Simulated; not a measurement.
# Lattice dynamics of TlBr (Pm-3m), part 2 of 3

Aim: the vibrations of TlBr (Pm-3m), their spectra, and whether the structure is stable.

DFT PBE, scalar-relativistic, plane waves, PAW; PAW set soft_1.

So far. Step 4 (A first phonon run): The highest optical mode at Γ without the field comes at 17.6 cm⁻¹, but the log warns of the mesh: “the force constants stand on the 8×8×8 k-mesh, whose period is 13.28 times the interband length at k = (0.0000, 0.0000, -0.5000), direct gap 1.999 eV, under 14: take them and everything formed from them as unconverged”. The relaxed cell has a = 4.052 Å (conventional setting).

### Step 6. Zone-centre response

The zone centre comes first: it holds the modes that light can see, as far as symmetry allows. The response to a homogeneous field gives the Born charges and the dielectric tensor.

input.yaml

```yaml
crystal:
  lattice:
    - [4.0524832478, 0.0, 0.0]
    - [0.0, 4.0524832478, 0.0]
    - [0.0, 0.0, 4.0524832478]
  atoms:
    - { symbol: Tl, position: [0.0, 0.0, 0.0] }
    - { symbol: Br, position: [0.5, 0.5, 0.5] }
kpoints:
  mp_grid: { grid: [12, 12, 12] }
hamiltonian:
  xc: pbe
  pseudopotentials: { kind: paw, paw: { folder: soft_1 } }
scf:
  occupations: { method: fixed }
output:
  eigenvalues: true
phonons:
  method: dfpt
  dielectric: true
  rigid_motions: translations
```

The run is started by

```sh
> dft run input.yaml --threads 4 --pin off --max-ram 10240MiB --backend cpu --events-out ev --progress --plain --runs-dir out
```

Numbers of over 12 decimals in the logs are rounded to 6 here.

Log:

```text
[...]
Crystal: 2 atoms, lattice volume = 66.552 Å³
Basis set: ecut = 420 eV, 1309 PW (Γ), exchange–correlation on 60×60×60 points (8 copies of the dense FFT grid, shifted against one another)
Bands: 14, of which v1, the nominal top of the filled ones, is band 10 counted from 1 (9 counted from 0)
Symmetry: 48 space group operations
k-points: 196 of 1728 (irreducible under 8 space group operations, time reversal used)
[...]
SCF iter   1: F=—  HF=-14231.571464 eV  |F-HF|=—  |Δ(HF+E_count)|=         —  Δρ=2.91e-2  dr2=1.04e0  ethr=3.10e-3  ⟨swp⟩=4.0  Hψ=12277  notcnv=0  defer=220
[...]
SCF iter   9: F=-14231.192798 eV  HF=-14231.192798 eV  |F-HF|=5.46e-12  |Δ(HF+E_count)|=  2.06e-10  Δρ=6.06e-8  dr2=1.92e-12  ethr=1.00e-12  ⟨swp⟩=8.0  Hψ=16976  notcnv=0
SCF 1 converged in 9 iterations: F = -14231.192798 eV  dr2 = 1.92e-12
[...]
Bands: 11, of which v1, the nominal top of the filled ones, is band 10 counted from 1 (9 counted from 0)
k-points: 56 of 1728
[...]
Eigensolver: Dense (56 Hₖ)
SCF iter   1: F=—  HF=-14231.191203 eV  |F-HF|=—  |Δ(HF+E_count)|=         —  Δρ=4.22e-5  dr2=2.05e-7  ethr=1.00e-1
[...]
SCF iter   2: F=-14231.191206 eV  HF=-14231.191205 eV  |F-HF|=6.90e-7  |Δ(HF+E_count)|=   1.73e-6  Δρ=2.24e-5  dr2=5.89e-8  ethr=1.03e-9
SCF 1 converged in 2 iterations: F = -14231.191206 eV  dr2 = 5.89e-8
[...]
SCF converged after 9 iterations
Free energy (F): -14231.192798 eV
[...]
Internal energy: -14231.192798 eV  (E = F + TS)
E sigma→0 (E₀):  -14231.192798 eV
Fermi energy:    4.531813 eV
[...]
--- Band table (eV; the first three rows and the last of 196) ---
  k-point 0: bands = [... 6 lower, 0.0108, 3.4594, 3.4594, 3.4594, 11.5824, 11.5824, 11.5824, 11.6893]
  k-point 1: bands = [... 6 lower, -0.0358, 3.4853, 3.4864, 3.4864, 10.7561, 11.4970, 11.4970, 11.7336]
  k-point 2: bands = [... 6 lower, -0.1640, 3.5619, 3.5619, 3.5769, 9.6840, 11.2633, 11.2633, 11.8643]
  k-point 195: bands = [... 6 lower, 1.7583, 2.8744, 2.8744, 2.8744, 6.8895, 6.8895, 6.8895, 17.0359]
[...]
ASR residual: 5.047e-5 → 0.000e0 eV/Å²; symmetrization residual: 3.378e-5 eV/Å²
  ASR residual per site (eV/Å²): 2.33e-5 5.05e-5
  Γ frequencies (cm⁻¹): 0.00 0.00 0.00 17.63 17.63 17.63
  ε∞ (high-frequency dielectric tensor):
        5.693947     0.000000     0.000000
        0.000000     5.693947     0.000000
        0.000000     0.000000     5.693947
  ε⁰ (static dielectric tensor: ions relaxed, cell fixed):
      180.612512    -0.000000    -0.000000
       -0.000000   180.612512     0.000000
       -0.000000     0.000000   180.612512
  ε⁰ − ε∞ (ionic part):
      174.918565    -0.000000    -0.000000
       -0.000000   174.918565     0.000000
       -0.000000     0.000000   174.918565
[...]
Born effective charges Z* (e; rows j = field, columns β = displacement):
    site 0:
         2.05571   -0.00000    0.00000
        -0.00000    2.05571   -0.00000
         0.00000    0.00000    2.05571
    site 1:
        -2.05571    0.00000    0.00000
         0.00000   -2.05571    0.00000
         0.00000   -0.00000   -2.05571
  Z* charge neutrality: 2.752e-3 e pre-enforcement
[...]
optical modes at Γ without the LO–TO term, one row a degenerate level:
      ω (cm⁻¹)  modes    IR ((D/Å)²/amu)
         17.63      3             5.0916
  optical modes at Γ + LO–TO along q̂ = [1.0000, 0.0000, 0.0000]:
      ω (cm⁻¹)  modes    IR ((D/Å)²/amu)
         17.63      2             3.3944
         99.31      1             1.6972
  optical modes at Γ + LO–TO along q̂ = [0.0000, 1.0000, 0.0000]:
      ω (cm⁻¹)  modes    IR ((D/Å)²/amu)
         17.63      2             3.3944
         99.31      1             1.6972
  optical modes at Γ + LO–TO along q̂ = [0.0000, 0.0000, 1.0000]:
      ω (cm⁻¹)  modes    IR ((D/Å)²/amu)
         17.63      2             3.3944
         99.31      1             1.6972
```

Elapsed: 28 s, on 4 threads of Arm Neoverse V1, shared host; peak memory 0.89 GiB; 1.7 min of CPU time.

In the SCF lines HF is the Harris–Foulkes energy and dr2 the Hartree energy of the density residual, in eV; the loop may stop once dr2 is under the threshold and the program's other checks hold. Hψ counts applications of the Hamiltonian.

This step gave:

* sum-rule residual before enforcement: 5.05e-5 eV/Å²
* miss of the charge sum rule: 0.002752 e
* estimated error of the dielectric tensor: 0.01710
* estimated error of the Born charges: 0.01541 e
* highest optical mode at the zone centre (no LO-TO term): 17.63 cm⁻¹
* lowest optical zone-centre mode: 17.63 cm⁻¹
* mean high-frequency dielectric constant: 5.694
* mean static dielectric constant: 180.6

Without the LO-TO term. Patterns of degenerate modes are one choice out of their space. The modes at Γ (shares of kinetic energy by element, %):

```csv
mode,frequency (cm⁻¹),symmetry,Tl %,Br %
1,0.0,acoustic,72,28
2,0.0,acoustic,72,28
3,0.0,acoustic,72,28
4,17.6,T1u,28,72
5,17.6,T1u,28,72
6,17.6,T1u,28,72
```

Displacements in mode 4 (17.6 cm⁻¹), the largest set to 1:
```
Tl1  0.00  0.00 -0.39
Br2  0.00  0.00  1.00
```

Optical modes at the zone centre, without and with the macroscopic field of the longitudinal modes; each column is sorted by frequency, so a row need not hold one and the same mode. Modes with and without the field, by row:

```csv
rank among optical modes,no field (cm⁻¹),"q along (1, 0, 0) (cm⁻¹)"
1,17.6,17.6
2,17.6,17.6
3,17.6,99.3
```

Born charge (rows field, columns displacement) (e), principal values of the symmetric part by kind of site:

```csv
atom,atoms with these values,low,middle,high,mean
Tl1,1,2.06,2.06,2.06,2.06
Br2,1,-2.06,-2.06,-2.06,-2.06
```

In full for Tl1:

```
2.06 0.00 0.00
0.00 2.06 0.00
0.00 0.00 2.06
```

High-frequency dielectric tensor:

```
5.69 0.00 0.00
0.00 5.69 0.00
0.00 0.00 5.69
```

Static dielectric tensor (ions relaxed, fixed cell):

```
180.6   0.0   0.0
  0.0 180.6   0.0
  0.0   0.0 180.6
```

Transverse modes. Lines of the infrared spectrum (strongest = 100):

```csv
position (cm⁻¹),label,relative intensity
18,T1u,100
```

Before it was imposed, the acoustic sum rule was missed by 5.0e-5 eV/Å² and the charge sum rule by 0.0028 e. Small misses are needed for a sound result but don't prove that mesh and cutoff are converged. Against the first mesh the highest mode moved by +0.1 cm⁻¹. The lowest optical mode is real, 17.6 cm⁻¹.

### Step 7. Phonons on a q mesh

Stability and thermal properties need the whole zone. Linear response on a 4×4×4 q mesh gives force constants as far as a supercell of that size would, and the tensors from the zone-centre run are typed in so that the long-range dipole term is interpolated apart.

input.yaml, the sections that differ from step 6:

```yaml
phonons:
  method: dfpt
  qmesh: [4, 4, 4]
  temperatures: { t_max: 1000, t_step: 50 }
  qpath:
    path:
      - [[0.0, 0.0, 0.0], [0.0, 0.5, 0.0], [0.5, 0.5, 0.0], [0.0, 0.0, 0.0], [0.5, 0.5, 0.5], [0.0, 0.5, 0.0]]
      - [[0.5, 0.5, 0.5], [0.5, 0.5, 0.0]]
    npoints: 10
  non_analytic_term:
    high_frequency_dielectric_tensor: [[5.6939, 0.0, 0.0], [0.0, 5.6939, 0.0], [0.0, 0.0, 5.6939]]
    born_effective_charges:
      - { species: Tl, tensor: [[2.0557, 0.0, 0.0], [0.0, 2.0557, 0.0], [0.0, 0.0, 2.0557]] }
      - { species: Br, tensor: [[-2.0557, 0.0, 0.0], [0.0, -2.0557, 0.0], [0.0, 0.0, -2.0557]] }
    source: "zone-centre run at this cell"
# crystal, kpoints, hamiltonian, scf, output: as in step 6
```

Log:

```text
[...]
Crystal: 2 atoms, lattice volume = 66.552 Å³
Basis set: ecut = 420 eV, 1309 PW (Γ), exchange–correlation on 60×60×60 points (8 copies of the dense FFT grid, shifted against one another)
Bands: 14, of which v1, the nominal top of the filled ones, is band 10 counted from 1 (9 counted from 0)
Symmetry: 48 space group operations
k-points: 84 of 1728
[...]
SCF iter   1: F=—  HF=-14231.571430 eV  |F-HF|=—  |Δ(HF+E_count)|=         —  Δρ=2.91e-2  dr2=1.03e0  ethr=3.10e-3  ⟨swp⟩=4.0  Hψ=5234  notcnv=0  defer=91
[...]
SCF iter   9: F=-14231.192798 eV  HF=-14231.192798 eV  |F-HF|=3.64e-12  |Δ(HF+E_count)|=  2.16e-10  Δρ=6.02e-8  dr2=1.92e-12  ethr=1.00e-12  ⟨swp⟩=8.0  Hψ=7305  notcnv=0
SCF 1 converged in 9 iterations: F = -14231.192798 eV  dr2 = 1.92e-12
[...]
NSCF: frozen V_eff on 84 k-points
[...]
DFPT response loops at q = (0, 0, 0) (fractional): preconditioner auto → none (the input reference at scf.mixing.eps_inf says where Resta's filter doesn't serve); β = 0.50; Broyden in place of MSR1
[...]
SCF converged after 9 iterations
Free energy (F): -14231.192798 eV
[...]
Internal energy: -14231.192798 eV  (E = F + TS)
E sigma→0 (E₀):  -14231.192798 eV
Fermi energy:    4.531813 eV
[...]
--- Band table (eV; the first three rows and the last of 84) ---
  k-point 0: bands = [... 6 lower, 0.0108, 3.4594, 3.4594, 3.4594, 11.5824, 11.5824, 11.5824, 11.6893]
  k-point 1: bands = [... 6 lower, -0.0358, 3.4853, 3.4864, 3.4864, 10.7561, 11.4970, 11.4970, 11.7336]
  k-point 2: bands = [... 6 lower, -0.1640, 3.5619, 3.5619, 3.5769, 9.6840, 11.2633, 11.2633, 11.8643]
  k-point 83: bands = [... 6 lower, 1.7583, 2.8744, 2.8744, 2.8744, 6.8895, 6.8895, 6.8895, 17.0359]
--- Phonons (Γ-DFPT): 2 representative perturbations + reference (Σ response iterations 6) ---
  ASR residual: 4.855e-5 → 0.000e0 eV/Å²; symmetrization residual: 2.983e-5 eV/Å²
  ASR residual per site (eV/Å²): 1.61e-5 4.85e-5
  Γ frequencies (cm⁻¹): 0.00 0.00 0.00 17.63 17.63 17.63
--- Phonons (arbitrary-q DFPT): 10 irreducible q on the 4×4×4 mesh ---
  q = [0.0000, 0.0000, 0.0000] (star 1, of the zone-centre solve; hermiticity 9.08e-4, symmetrization 4.37e-11): -0.00 0.00 0.00 17.63 17.63 17.63
  q = [0.0000, 0.0000, 0.2500] (star 6, 4 solved perturbations in 1848 linear systems a pass and spin channel, the states on 588 of 1728 k-point pairs; hermiticity 2.36e-5, symmetrization 5.49e-13): 8.64 8.64 32.41 32.41 41.83 99.53
[...]
q = [0.0000, 0.2500, -0.5000] (star 12, 6 solved perturbations on 588 of 1728 k-point pairs; hermiticity 3.97e-5, symmetrization 1.93e-13): 1.26 26.19 34.99 49.06 52.78 81.83
[...]
sum rule: each row above includes the acoustic sum rule's correction from the zone centre's row sums; it moved no ω² by more than (0.41 cm⁻¹)²
  mesh force constants: q→R imaginary residual 1.96e-19; ASR residual 4.855e-5 → 0.000e0 eV/Å²; symmetrization residual 9.992e-16 eV/Å²
  interpolated dispersion: 63 rows × 6 modes
  density of states and harmonic sums: on the 16×16×16 q-mesh, interpolated from the force constants of a 4×4×4 supercell (with the dipole–dipole term of supplied tensors)
  largest difference from the sums on the solved wave vectors: F 2.25e-2 eV, S 2.92e-5 and C_V 3.53e-6 eV/K
  zero-point energy: 0.016044 eV/cell   skipped modes (ω ≤ 0): 16, of them read as no rigid motion or as one in doubt: 13 (5.200e-2 modes/cell left out, lowest -9.32 cm⁻¹)   left out of the sums: 8.79e-3 of the cell's modes: C_V's classical limit lies that fraction below 3 k_B per atom; for a crystal, a wire or a layer, F and S can be off by more, and a phonons.interpolated_qmesh denser along its periods is the remedy for the sampling
```

Wall time 5.7 min (4 threads); peak memory 2 GiB; 22 min of CPU time.

This step gave:

- sum-rule residual before enforcement: 4.85e-5 eV/Å²
- lowest frequency on the path: -9.319 cm⁻¹
- highest frequency on the path or at a solved wavevector: 99.6 cm⁻¹
- lowest mode on the q mesh (acoustic modes at Γ apart): -9.32 cm⁻¹

Frequencies (cm⁻¹) solved at each irreducible wavevector; negative means imaginary. Frequencies by wavevector, by row:

```csv
q in reciprocal lattice units,star,mode 1,mode 2,mode 3,mode 4,mode 5,mode 6
0 0 0,1,0,0,0,17.6,17.6,17.6
0 0 0.25,6,8.6,8.6,32.4,32.4,41.8,99.5
0 0 -0.5,3,9.4,9.4,42.3,42.3,60.5,97.9
0 0.25 0.25,12,6.4,26.5,33.6,43.5,44.6,86
0 0.25 -0.5,12,1.3,26.2,35,49.1,52.8,81.8
0 -0.5 -0.5,3,-9.3,24.4,35.8,35.8,57.1,57.1
0.25 0.25 0.25,8,26.4,26.4,37.3,56.5,56.5,72.7
0.25 0.25 -0.5,12,25.3,26.2,41.8,46.3,65.7,74.7
0.25 -0.5 -0.5,6,25.7,35.9,35.9,62.1,69.5,69.5
-0.5 -0.5 -0.5,1,36,36,36,79,79,79
```

Interpolated from a 4×4×4 q mesh, with the LO-TO term (at Γ the limit along the path; where Γ stands inside the path, tables give the limit on arrival). Phonon branches along the path, in cm⁻¹:

```csv
point,branch 1,branch 2,branch 3,branch 4,branch 5,branch 6
Γ,0,0,0,18,18,99
halfway,9,9,32,32,42,100
X,9,9,42,42,60,98
halfway,1,26,35,49,53,82
M,-9,24,36,36,57,57
halfway,6,26,34,44,45,86
Γ,0,0,0,18,18,99
halfway,26,26,37,56,56,73
R,36,36,36,79,79,79
halfway,25,26,42,46,66,75
X,9,9,42,42,60,98
jump to R,36,36,36,79,79,79
halfway,26,36,36,62,70,70
M,-9,24,36,36,57,57
```

The phonon branches as a text plot (rows in cm⁻¹):

```
     97 |*********             ******                   **
     93 |         *           *      **                *
     88 |          *         *                        *
     84 |                              *
     79 |                  **                *****   *    *
     75 |           *     *             *   **   ****      **
     70 |            *                     **    * *        **
     66 |                *               ***      * *
     61 |      ***    * *                            *  **   ***
     56 |         * *******             *          *   *        *
     52 |     *    *       **                         *
     47 |    *    ***                  *            ** *      *
     43 |   *  ***   *    ****                      *   **
     38 |     *   **  * **    *      ****        *** ***
     34 |   **      ************     **  **********       *******
     29 |           **   * **  *    *    **        *        *   *
     25 |  *          ***    ** *   *  **           *        *
     20 |**       **           *** * **              *
     16 |                       * * *                 **      *
     11 |*   *****               * *                    **
      7 | ***     **         ***** *                           *
      2 |*                 **     *
     -2 |                 *
     -7 |           ******                                      *
         Γ      X      M          Γ            R        X|R     M
```

The phonon density of states has structure finer than the step of the table below, so its rows give means over 5 cm⁻¹, whole bins alone (the curve runs from -9.5 to 99.5 cm⁻¹). Peaks (cm⁻¹: height): 9.5: 0.0934, 38.5: 0.185, 47.5: 0.104, 53.5: 0.0771, 71.5: 0.077.

Tetrahedra on a 16×16×16 mesh, mean over bins of 1 cm-1. Interpolated from a 4×4×4 q mesh. Table of phonon density of states by wavenumber; means over each step:

```csv
wavenumber (cm⁻¹),phonon density of states (1/cm⁻¹/cell)
-5,0.00578
0,0.00722
5,0.0196
10,0.0758
15,0.0600
20,0.0624
25,0.0714
30,0.0918
35,0.148
40,0.131
45,0.0870
50,0.0733
55,0.0698
60,0.0453
65,0.0345
70,0.0559
75,0.0506
80,0.0268
85,0.0239
90,0.0244
95,0.0263
```

The partial phonon density of states has structure finer than the step of the table below, so its rows give means over 5 cm⁻¹, whole bins alone (the curve runs from -19.1 to 113 cm⁻¹). Peaks (cm⁻¹: height): Br 38.1: 0.0804, 72.0: 0.0635; Tl 10.7: 0.0695, 35.6: 0.0882.

Phonopy on the run's constants, 15x15x15 mesh, Gaussian sigma 2.0 cm-1. Interpolated from a 4×4×4 q mesh. The partial phonon density of states by wavenumber; means over each step; values in 1/cm⁻¹/cell:

```csv
wavenumber (cm⁻¹),Br,Tl
-15,0,6.6e-5
-10,0,0.00248
-5,5.1e-6,0.00629
0,7.6e-5,0.00651
5,3.8e-4,0.0268
10,8.2e-4,0.0639
15,9.9e-4,0.0611
20,0.00288,0.0586
25,0.00957,0.0631
30,0.0268,0.0684
35,0.0616,0.0832
40,0.0705,0.0569
45,0.0462,0.0424
50,0.0461,0.0296
55,0.0484,0.0161
60,0.0430,0.00508
65,0.0370,3.0e-4
70,0.0535,2.2e-4
75,0.0478,4.2e-4
80,0.0290,7.2e-4
85,0.0224,0.00120
90,0.0218,0.00186
95,0.0218,0.00289
100,0.00896,0.00178
105,2.6e-4,6.4e-5
110,0,0
```

Second derivatives of the energy by pair, one row for each kind of neighbour of each atom listed. Each entry sums the pair over the periodic images of the supercell that the q mesh stands for, and in a polar crystal it holds the long-range dipole part too. Force constants by pair, by row:

```csv
atom,neighbour,distance (Å),third of the trace (eV/Å²),along the pair's line (eV/Å²)
Tl1,itself,0,0.7894,–
Tl1,Br,3.51,-0.0699,-0.0347
Tl1,Tl,4.052,-0.0067,-0.3432
Tl1,Tl,5.731,-0.0058,-0.1223
Tl1,Br,6.72,0.0046,0.0687
Tl1,Tl,7.019,-0.0301,-0.1112
Br2,itself,0,1.08,–
Br2,Tl,3.51,-0.0699,-0.0347
Br2,Br,4.052,-0.0486,-0.3337
Br2,Br,5.731,0.007,-0.0822
Br2,Tl,6.72,0.0046,0.0687
Br2,Br,7.019,-0.0555,-0.187
```

Symmetry leaves 10 wavevectors to solve. The lowest mode among them, the acoustic zeros apart, lies at q = (0, -0.5, -0.5) and is slightly imaginary, 9.3i cm⁻¹, too near zero to call.

(Continued in part 3 of 3.)

[Logs are printed without paths, hosts, clocks, repeated set-up lines and the standing remarks that a program may print on its own settings, such as how far it seeks lower states.]

[Hosts, paths, dates, database ids (printed as entryN), source tags and the programs' standing remarks are cut or masked in the printed files.]
